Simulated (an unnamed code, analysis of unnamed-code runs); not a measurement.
## Charge state 0 of Li_i (8-fold void) in LiBr (Fm-3m)

Wanted: the geometry of Li_i (8-fold void) at charge 0 in LiBr (Fm-3m), and the states that it brings. We take a cell of 54 host atoms with 1 Li put in.

Main program and level: unnamed code; plane-wave PAW DFT, PBE; relaxation and single points of a defect supercell.

## Step 1: The structure

The cell holds 55 atoms: 28 Li and 27 Br. Its edges and angles: a = 11.686 Å, b = 11.686 Å, c = 11.686 Å, α = 60.0°, β = 60.0°, γ = 60.0°. It derives from LiBr (space group Fm-3m). Nearest the centre at fractional (0.917, 0.250, 0.250): Li55 at 0.00 Å, Li9 at 2.39 Å, Br2 at 2.39 Å, Li3 at 2.39 Å, Br40 at 2.39 Å, Br44 at 2.39 Å, Li7 at 2.39 Å, Li45 at 2.39 Å.

Known beforehand: the electronic dielectric constant, 3.56, and the static one, 12.63, from a response run on this crystal (DFPT, PBEsol) at that run's own cell.

The cell's shortest repeat is 11.7 Å.

Spin is on, and the cell's moment is fixed at 1 μB.

## Step 2: Geometry, PBE

Each atom starts 0.05 Å or so off its site in a random direction: a symmetric start keeps its symmetry, and would miss off-centre moves and Jahn–Teller distortions. Forces are taken at the zone centre alone. The electron count is odd, so at least one spin is unpaired; this run locks the moment at 1 μB.

Contents of q0_M1.relax_smeared/input.yaml:

```yaml
crystal:
  lattice:
    - [0.0, 8.26332067, 8.26332067]
    - [8.26332067, 0.0, 8.26332067]
    - [8.26332067, 8.26332067, 0.0]
  atoms:
    - { symbol: Li, position: [0.0, 0.0, 0.0] }
    - { symbol: Br, position: [0.16666667, 0.16666667, 0.16666667] }
    - { symbol: Li, position: [0.0, 0.0, 0.33333333] }
    - { symbol: Br, position: [0.16666667, 0.16666667, 0.5] }
    - { symbol: Li, position: [0.0, 0.0, 0.66666667] }
    - { symbol: Br, position: [0.16666667, 0.16666667, 0.83333333] }
    - { symbol: Li, position: [0.0, 0.33333333, 0.0] }
    - { symbol: Br, position: [0.16666667, 0.5, 0.16666667] }
    - { symbol: Li, position: [0.0, 0.33333333, 0.33333333] }
    - { symbol: Br, position: [0.16666667, 0.5, 0.5] }
    - { symbol: Li, position: [0.0, 0.33333333, 0.66666667] }
    - { symbol: Br, position: [0.16666667, 0.5, 0.83333333] }
    - { symbol: Li, position: [0.0, 0.66666667, 0.0] }
    - { symbol: Br, position: [0.16666667, 0.83333333, 0.16666667] }
    - { symbol: Li, position: [0.0, 0.66666667, 0.33333333] }
    - { symbol: Br, position: [0.16666667, 0.83333333, 0.5] }
    - { symbol: Li, position: [0.0, 0.66666667, 0.66666667] }
    - { symbol: Br, position: [0.16666667, 0.83333333, 0.83333333] }
    - { symbol: Li, position: [0.33333333, 0.0, 0.0] }
    - { symbol: Br, position: [0.5, 0.16666667, 0.16666667] }
    - { symbol: Li, position: [0.33333333, 0.0, 0.33333333] }
    - { symbol: Br, position: [0.5, 0.16666667, 0.5] }
    - { symbol: Li, position: [0.33333333, 0.0, 0.66666667] }
    - { symbol: Br, position: [0.5, 0.16666667, 0.83333333] }
    - { symbol: Li, position: [0.33333333, 0.33333333, 0.0] }
    - { symbol: Br, position: [0.5, 0.5, 0.16666667] }
    - { symbol: Li, position: [0.33333333, 0.33333333, 0.33333333] }
    - { symbol: Br, position: [0.5, 0.5, 0.5] }
    - { symbol: Li, position: [0.33333333, 0.33333333, 0.66666667] }
    - { symbol: Br, position: [0.5, 0.5, 0.83333333] }
    - { symbol: Li, position: [0.33333333, 0.66666667, 0.0] }
    - { symbol: Br, position: [0.5, 0.83333333, 0.16666667] }
    - { symbol: Li, position: [0.33333333, 0.66666667, 0.33333333] }
    - { symbol: Br, position: [0.5, 0.83333333, 0.5] }
    - { symbol: Li, position: [0.33333333, 0.66666667, 0.66666667] }
    - { symbol: Br, position: [0.5, 0.83333333, 0.83333333] }
    - { symbol: Li, position: [0.66666667, 0.0, 0.0] }
    - { symbol: Br, position: [0.83333333, 0.16666667, 0.16666667] }
    - { symbol: Li, position: [0.66666667, 0.0, 0.33333333] }
    - { symbol: Br, position: [0.83333333, 0.16666667, 0.5] }
    - { symbol: Li, position: [0.66666667, 0.0, 0.66666667] }
    - { symbol: Br, position: [0.83333333, 0.16666667, 0.83333333] }
    - { symbol: Li, position: [0.66666667, 0.33333333, 0.0] }
    - { symbol: Br, position: [0.83333333, 0.5, 0.16666667] }
    - { symbol: Li, position: [0.66666667, 0.33333333, 0.33333333] }
    - { symbol: Br, position: [0.83333333, 0.5, 0.5] }
    - { symbol: Li, position: [0.66666667, 0.33333333, 0.66666667] }
    - { symbol: Br, position: [0.83333333, 0.5, 0.83333333] }
    - { symbol: Li, position: [0.66666667, 0.66666667, 0.0] }
    - { symbol: Br, position: [0.83333333, 0.83333333, 0.16666667] }
    - { symbol: Li, position: [0.66666667, 0.66666667, 0.33333333] }
    - { symbol: Br, position: [0.83333333, 0.83333333, 0.5] }
    - { symbol: Li, position: [0.66666667, 0.66666667, 0.66666667] }
    - { symbol: Br, position: [0.83333333, 0.83333333, 0.83333333] }
    - { symbol: Li, position: [0.916667, 0.25, 0.25] }
  host:
    repeats: [3, 3, 3]
    atoms:
      - { symbol: Li, position: [0.0, 0.0, 0.0] }
      - { symbol: Br, position: [0.5, 0.5, 0.5] }
basis:
  ecutwfc: 420
  xc_grid: 2
hamiltonian:
  xc: pbe
kpoints:
  mp_grid: { grid: [1, 1, 1] }
magnetization:
  spin_polarized: true
  initial_magnetization: 1
  spin_locking: { lock_magnetization: hard }
scf:
  occupations: { method: fermi_dirac, width: 0.01 }
  max_iter: 100
output:
  forces: true
  charged_corrections:
    epsilon: 3.56
    static_epsilon: 12.63
    defect_position: [0.916667, 0.25, 0.25]
relax:
  f_tol: 0.01
  max_steps: 80
  random_displacement: { amplitude: 0.05, seed: 5785 }
checkpoint:
  write: "../q0_M1.relax_smeared.run"
  compress: false
  write_wavefunctions: true
  write_every: 100000
```

On the command line:

```console
dft run input.yaml --threads 4 --pin off --max-ram 7536MiB --backend cpu --events-out ev --progress --plain --runs-dir out
```

Numbers of over 12 decimals in the logs are rounded to 6 here.

Log:

```text
[... repeated set-up lines and file paths are left out, and long positions are rounded to six places ...]
Engine: dft, x86_64-unknown-linux-gnu
Pseudopotentials: kind: paw
Pseudopotential: Li, paw, valence charge 3, recommended cutoff 420 eV (normal), Li.paw
Pseudopotential: Br, paw, valence charge 7, recommended cutoff 420 eV (normal), Br.paw
Functional definition: PBE
  parameter kappa = 0.804
  parameter beta = 0.066725
  exchange = pbe_x(kappa = kappa, mu = beta*pi^2/3)
  correlation = pbe_c(beta = beta)
Crystal: 55 atoms, lattice volume = 1128.480 Å³
Basis set: ecut = 420 eV, 22123 PW (Γ), exchange–correlation on 160×160×160 points (8 copies of the dense FFT grid, shifted against one another)
Bands: 192, of which v1, the nominal top of the filled ones, is band 137 counted from 1 (136 counted from 0)
Symmetry: 1 space group operations
k-points: 1
Non-local potential: Li, projectors of the file, l = 0: 3, l = 1: 2, l = 2: 1
Non-local potential: Br, projectors of the file, l = 0: 2, l = 1: 2, l = 2: 2
PAW form: soft (Blöchl's): semilocal exchange-correlation on the pseudo side does not see the compensation charge
PAW one-centre angular grid: Li, 110 points (default); XC on 64 Gauss nodes
PAW one-centre angular grid: Br, 110 points (default); XC on 64 Gauss nodes
Initial density: superposition of atomic densities (chi_scale 0.1, normalization cell, long waves kept (reshape's long-wave potential 0.14 eV rms))
Starting moments: Σ|m| = 1 μB on 55 of 55 sites
Initial wavefunctions: pseudopotential atomic-orbital guess
Functional: x = pbe(κ = 0.804, μ = 0.219515), c = pbe(β = 0.066725)
iter 1 solved again at ethr=3.05e-3 eV; its pass at ethr=3.10e-3 eV (dr2=8.34e0 eV) is discarded
SCF iter   1: F=—  HF=-80957.836460 eV  |F-HF|=—  |Δ(HF+E_count)|=         —  Δρ=1.31e-2 (↑1.10e-2 ↓1.31e-2)  dr2=8.36e0  dr2_m=2.13e-2  M=1.000 μB ∫|m|=1.000 μB  β_m=0.30  ethr=3.05e-3  ⟨swp⟩=19.0  Hψ=3776  notcnv=0  defer=3
preconditioner: auto → Resta (q_TF=auto, 2.154 Å⁻¹)  ε∞=3.8  [insulator: Δε(μ)=0.282 eV  Ē_g=8.389 eV  σ=0.010 eV  W_gap=1.00  n_scr=180 (ndim 8)  ℏωp=14.1 eV  f_vac=0.000  D(μ)=0.00/eV (n_scr^D=0)  ε∞_Penn≈3.8]
spin=Collinear: Resta preconditioning applied to the charge; magnetization (m = ρ↑ − ρ↓) channel mixes plain (no charge-response kernel on spin).
SCF iter   2: F=—  HF=-80956.662397 eV  |F-HF|=—  |Δ(HF+E_count)|=    1.17e0  Δρ=9.45e-3 (↑7.88e-3 ↓9.45e-3)  dr2=3.78e0  dr2_m=9.30e-3  M=1.000 μB ∫|m|=1.006 μB  β_m=0.63  ethr=3.05e-3  ⟨swp⟩=2.0  Hψ=458  notcnv=0  defer=72
SCF iter   3: F=—  HF=-80955.836160 eV  |F-HF|=—  |Δ(HF+E_count)|=   8.26e-1  Δρ=1.59e-3 (↑1.45e-3 ↓1.59e-3)  dr2=1.37e-1  dr2_m=1.17e-4  M=1.000 μB ∫|m|=1.043 μB  β_m=0.79  ethr=1.39e-3  ⟨swp⟩=3.0  Hψ=477  notcnv=0  defer=95
SCF iter   4: F=—  HF=-80955.852749 eV  |F-HF|=—  |Δ(HF+E_count)|=   1.66e-2  Δρ=3.02e-4 (↑2.73e-4 ↓3.02e-4)  dr2=3.92e-3  dr2_m=2.04e-5  M=1.000 μB ∫|m|=1.054 μB  β_m=0.88  ethr=5.02e-5  ⟨swp⟩=2.0  Hψ=614  notcnv=0  defer=102
SCF iter   5: F=—  HF=-80955.856964 eV  |F-HF|=—  |Δ(HF+E_count)|=   4.21e-3  Δρ=7.28e-5 (↑7.18e-5 ↓7.28e-5)  dr2=2.44e-4  dr2_m=1.99e-7  M=1.000 μB ∫|m|=1.053 μB  β_m=0.94  ethr=1.44e-6  ⟨swp⟩=2.0  Hψ=508  notcnv=0  defer=102
SCF iter   6: F=—  HF=-80955.858258 eV  |F-HF|=—  |Δ(HF+E_count)|=   1.29e-3  Δρ=1.22e-5 (↑1.22e-5 ↓1.16e-5)  dr2=7.75e-6  dr2_m=3.96e-8  M=1.000 μB ∫|m|=1.053 μB  β_m=0.97  ethr=8.93e-8  ⟨swp⟩=2.0  Hψ=472  notcnv=0  defer=102
SCF iter   7: F=-80955.858274 eV  HF=-80955.858273 eV  |F-HF|=2.68e-7  |Δ(HF+E_count)|=   1.59e-5  Δρ=3.07e-6 (↑3.07e-6 ↓2.89e-6)  dr2=6.60e-7  dr2_m=2.66e-9  M=1.000 μB ∫|m|=1.053 μB  ethr=9.16e-10  ⟨swp⟩=4.0  Hψ=1090  notcnv=0
SCF 1 converged in 7 iterations: F = -80955.858274 eV  dr2 = 6.60e-7
  greatest PAW one-centre occupation: 1.000 electrons in one spin orbital (limit 2), on the Li atom at site 54 (counted from 0), in its partial waves of l = 0
relax step   1: F+E_penalty+E_count = -80955.85827373 eV  Δ(F+E_penalty+E_count) = +0.000e0 eV  max|allowed force component| = 6.321e-1 eV/Å  Δτ_max = 0.0000 Å  (7 SCF iters, dr2 threshold 2.50e-6 eV, accepted)
[... the SCF cycles and remarks between the steps are left out from here to the last step ...]
relax step   2: F+E_penalty+E_count = -80956.56237486 eV  Δ(F+E_penalty+E_count) = -7.041e-1 eV  max|allowed force component| = 2.967e-1 eV/Å  Δτ_max = 0.1947 Å  (5 SCF iters, dr2 threshold 2.50e-5 eV, accepted)
relax step   3: F+E_penalty+E_count = -80956.79097562 eV  Δ(F+E_penalty+E_count) = -2.286e-1 eV  max|allowed force component| = 8.953e-2 eV/Å  Δτ_max = 0.2000 Å  (6 SCF iters, dr2 threshold 5.50e-6 eV, accepted)
relax step   4: F+E_penalty+E_count = -80956.82254974 eV  Δ(F+E_penalty+E_count) = -3.157e-2 eV  max|allowed force component| = 7.087e-3 eV/Å  Δτ_max = 0.1010 Å  (6 SCF iters, dr2 threshold 7.30e-7 eV, accepted)
relax step   5: F+E_penalty+E_count = -80956.82254977 eV  Δ(F+E_penalty+E_count) = -2.490e-8 eV  max|allowed force component| = 7.076e-3 eV/Å  Δτ_max = 0.0000 Å  (2 SCF iters, accepted)
SCF iter   1: F=—  HF=-80956.822002 eV  |F-HF|=—  |Δ(HF+E_count)|=         —  Δρ=1.65e-4 (↑1.39e-4 ↓1.65e-4)  dr2=1.08e-3  dr2_m=2.40e-6  M=1.000 μB ∫|m|=1.048 μB  β_m=0.30  ethr=4.55e-6  ⟨swp⟩=6.0  Hψ=836  notcnv=0  defer=91
SCF iter   2: F=—  HF=-80956.821951 eV  |F-HF|=—  |Δ(HF+E_count)|=   5.03e-5  Δρ=1.17e-4 (↑9.71e-5 ↓1.17e-4)  dr2=5.04e-4  dr2_m=1.38e-6  M=1.000 μB ∫|m|=1.048 μB  β_m=0.63  ethr=3.95e-7  ⟨swp⟩=1.0  Hψ=442  notcnv=0  defer=91
SCF iter   3: F=—  HF=-80956.821966 eV  |F-HF|=—  |Δ(HF+E_count)|=   1.44e-5  Δρ=1.45e-5 (↑1.27e-5 ↓1.45e-5)  dr2=8.45e-6  dr2_m=2.00e-8  M=1.000 μB ∫|m|=1.048 μB  β_m=0.81  ethr=1.85e-7  ⟨swp⟩=2.0  Hψ=511  notcnv=0  defer=91
SCF iter   4: F=—  HF=-80956.822849 eV  |F-HF|=—  |Δ(HF+E_count)|=   8.83e-4  Δρ=2.87e-6 (↑2.77e-6 ↓2.87e-6)  dr2=1.87e-7  dr2_m=3.09e-10  M=1.000 μB ∫|m|=1.048 μB  β_m=0.89  ethr=3.09e-9  ⟨swp⟩=2.0  Hψ=474  notcnv=0  defer=91
SCF iter   5: F=-80956.822849 eV  HF=-80956.822849 eV  |F-HF|=1.64e-8  |Δ(HF+E_count)|=   2.10e-7  Δρ=5.96e-7 (↑5.94e-7 ↓5.96e-7)  dr2=1.94e-8  dr2_m=3.65e-11  M=1.000 μB ∫|m|=1.048 μB  ethr=3.66e-11  ⟨swp⟩=4.0  Hψ=1065  notcnv=0
SCF 6 converged in 5 iterations: F = -80956.822849 eV  dr2 = 1.94e-8
relax step   6: F+E_penalty+E_count = -80956.82284932 eV  Δ(F+E_penalty+E_count) = -2.995e-4 eV  max|allowed force component| = 4.263e-3 eV/Å  Δτ_max = 0.0116 Å  (5 SCF iters, accepted)
NSCF: frozen V_eff on 1 k-points
the band table was solved once a step of the walk had ended and its energy, with any forces and stress, was formed, with the checks that follow a solve (2231 applications of the Hamiltonian). They found nothing against the state; [...]
SCF converged after 5 iterations
Magnetization: 1.0000 μB (137.0000 up, 136.0000 down)
Absolute magnetization: 1.0536 μB (∫|ρ↑−ρ↓|, with the PAW one-centre terms)
Spin contamination: 0.0003 ħ² per cell (⟨S²⟩ above its minimum at these occupations)
Per-site moments (μB) at R_I (Å): [(0.00890351, 1.126141), (0.00536653, 0.995818), (0.010002, 1.049766), [... 52 left out ...]
Free energy (F): -80956.822849 eV
Harris-Foulkes:  -80956.822849 eV  (|F-HF|=1.64e-8)
Internal energy: -80956.822849 eV  (E = F + TS)
E sigma→0 (E₀):  -80956.822849 eV
Fermi energy:    6.945183 (↑ 7.302158, ↓ 4.534681) eV
--- Per-component energies (eV) ---
  E_band       = -2823.209972
  E_kinetic    = 4239.226973
  E_local      = -8566.719228  (includes V_loc(G=0)·N_el)
  E_nonlocal   = 973.933539
  E_hartree    = 2207.474794
  E_xc         = -7466.166283
  E_vxc        = -3214.516019  (∫ρ·V_xc dr)
  E_paw        = -61247.418424  (= ΣΔE_a)
  E_vpaw       = -670.085082  (= ΣTr[D̂ρ^β])
  E_aug_tail   = 0.000164  (compensation charges beyond the density's cutoff)
  E_ewald      = -11097.154384
  E_smearing   = -0.000000  (= −TS)
  E_closure    = 0.000000  (closes the sum)
  Σ components = -80956.822849   (vs F -80956.822849, Δ=0.00e0)
--- Forces (eV/Å), atoms counted from 1 ---
  atom   1  Li     0.00049941    -0.00005369     0.00047405
  atom   2  Br     0.00059349     0.00021528    -0.00034708
  atom   3  Li     0.00061221     0.00166170     0.00037198
  [... 3 atoms left out ...]
  atom   7  Li    -0.00030390     0.00104142    -0.00057878
  [... 1 atom left out ...]
  atom   9  Li    -0.00140449    -0.00071068    -0.00070408
  [... 15 atoms left out ...]
  atom  25  Li    -0.00065928     0.00005739    -0.00069303
  [... 12 atoms left out ...]
  atom  38  Br    -0.00131907    -0.00168232     0.00003764
  [... 1 atom left out ...]
  atom  40  Br     0.00144079     0.00204486    -0.00090680
  [... 3 atoms left out ...]
  atom  44  Br     0.00232759    -0.00113351     0.00075500
  atom  45  Li     0.00013054    -0.00166171     0.00049964
  [... 9 atoms left out ...]
  atom  55  Li    -0.00103394     0.00018867    -0.00132069
  max |Σ_I F_I| component: 2.44e-5 eV/Å
--- Band table (eV) ---
  k-point 0 ↑: bands = ["-42.3321", "-42.3318", "-42.3313", "-42.3311", [... 184 left out ...] "11.2982", "11.3234", "11.3247", "11.3267"]
  k-point 0 ↓: bands = ["-42.3176", "-42.3173", "-42.3167", "-42.3165", [... 184 left out ...] "11.3625", "11.3633", "11.3639", "11.3658"]
--- Relaxed structure (6 steps of the walk, 6 accepted, 0 SCFs on fresh bases) ---
  F+E_penalty+E_count = -80956.82284932 eV   max|allowed force component| = 4.263e-3 eV/Å
  atoms:
    - { symbol: Li, position: [6.59093388304413e-5, -0.001817, -0.001895] }
    - { symbol: Br, position: [0.170345, 0.165598, 0.164922] }
    - { symbol: Li, position: [0.015989, -0.049221, 0.349298] }
    [... 3 atoms left out ...]
    - { symbol: Li, position: [0.016764, 0.350073, -0.049827] }
    [... 1 atom left out ...]
    - { symbol: Li, position: [0.016478, 0.349923, 0.349528] }
    [... 15 atoms left out ...]
    - { symbol: Li, position: [0.336928, 0.333132, -0.001946] }
    [... 12 atoms left out ...]
    - { symbol: Br, position: [0.832629, 0.165047, 0.165878] }
    [... 1 atom left out ...]
    - { symbol: Br, position: [0.832221, 0.165862, 0.502339] }
    [... 3 atoms left out ...]
    - { symbol: Br, position: [0.833034, 0.502969, 0.164927] }
    - { symbol: Li, position: [0.618065, 0.348721, 0.350071] }
    [... 9 atoms left out ...]
    - { symbol: Li, position: [0.917338, 0.249997, 0.249309] }
```

The job ended after 15 s (4 threads of AMD EPYC 9R45 (Zen 5), shared host; peak memory 1.7 GiB).

Step by step:

| step | energy less that of the first step (eV) | largest force component (eV/Å) |
| --- | --- | --- |
| 1 | 0.0000 | 0.6321 |
| 2 | -0.7041 | 0.2967 |
| 3 | -0.9327 | 0.0895 |
| 4 | -0.9643 | 0.0071 |
| 5 | -0.9643 | 0.0071 |
| 6 | -0.9646 | 0.0043 |

The atoms that moved most (Å, from the sites as typed, ahead of the random displacement, the mean shift of all atoms taken out):

```
atom      dx      dy      dz  length
 Li7  -0.270  -0.272   0.277   0.473
 Li9   0.275   0.271   0.273   0.472
 Li3  -0.271   0.265  -0.275   0.468
Li45   0.269  -0.262  -0.275   0.466
Br22   0.002  -0.002  -0.038   0.038
Br12  -0.002  -0.002   0.038   0.038
Br52  -0.001   0.002  -0.037   0.037
Li39  -0.015  -0.016  -0.029   0.037
```

The largest force component ends at 0.0043 eV/Å, within the tolerance of 0.01 eV/Å. The energy fell by 0.96 eV, counted from the randomly displaced start.

Neighbours of Li55 at the end:

```
atom  distance (Å)
Br44         2.414
 Br2         2.414
Br40         2.414
Br38         2.415
 Li7         2.854
 Li3         2.855
Li45         2.856
 Li9         2.856
```

(Continued in part 2 of 2.)

[Logs are printed without paths, hosts, clocks, repeated set-up lines and the standing remarks that a program may print on its own settings, such as how far it seeks lower states.]

[Hosts, paths, dates, database ids (printed as entryN), source tags and the programs' standing remarks are cut or masked in the printed files.]

[A defect's name tells the site on which it was built; relaxed atoms can leave that site.]

[For some hosts the program warned that the k-mesh of the response run may be too coarse for force constants and the static dielectric constant; such warnings are not shown here.]
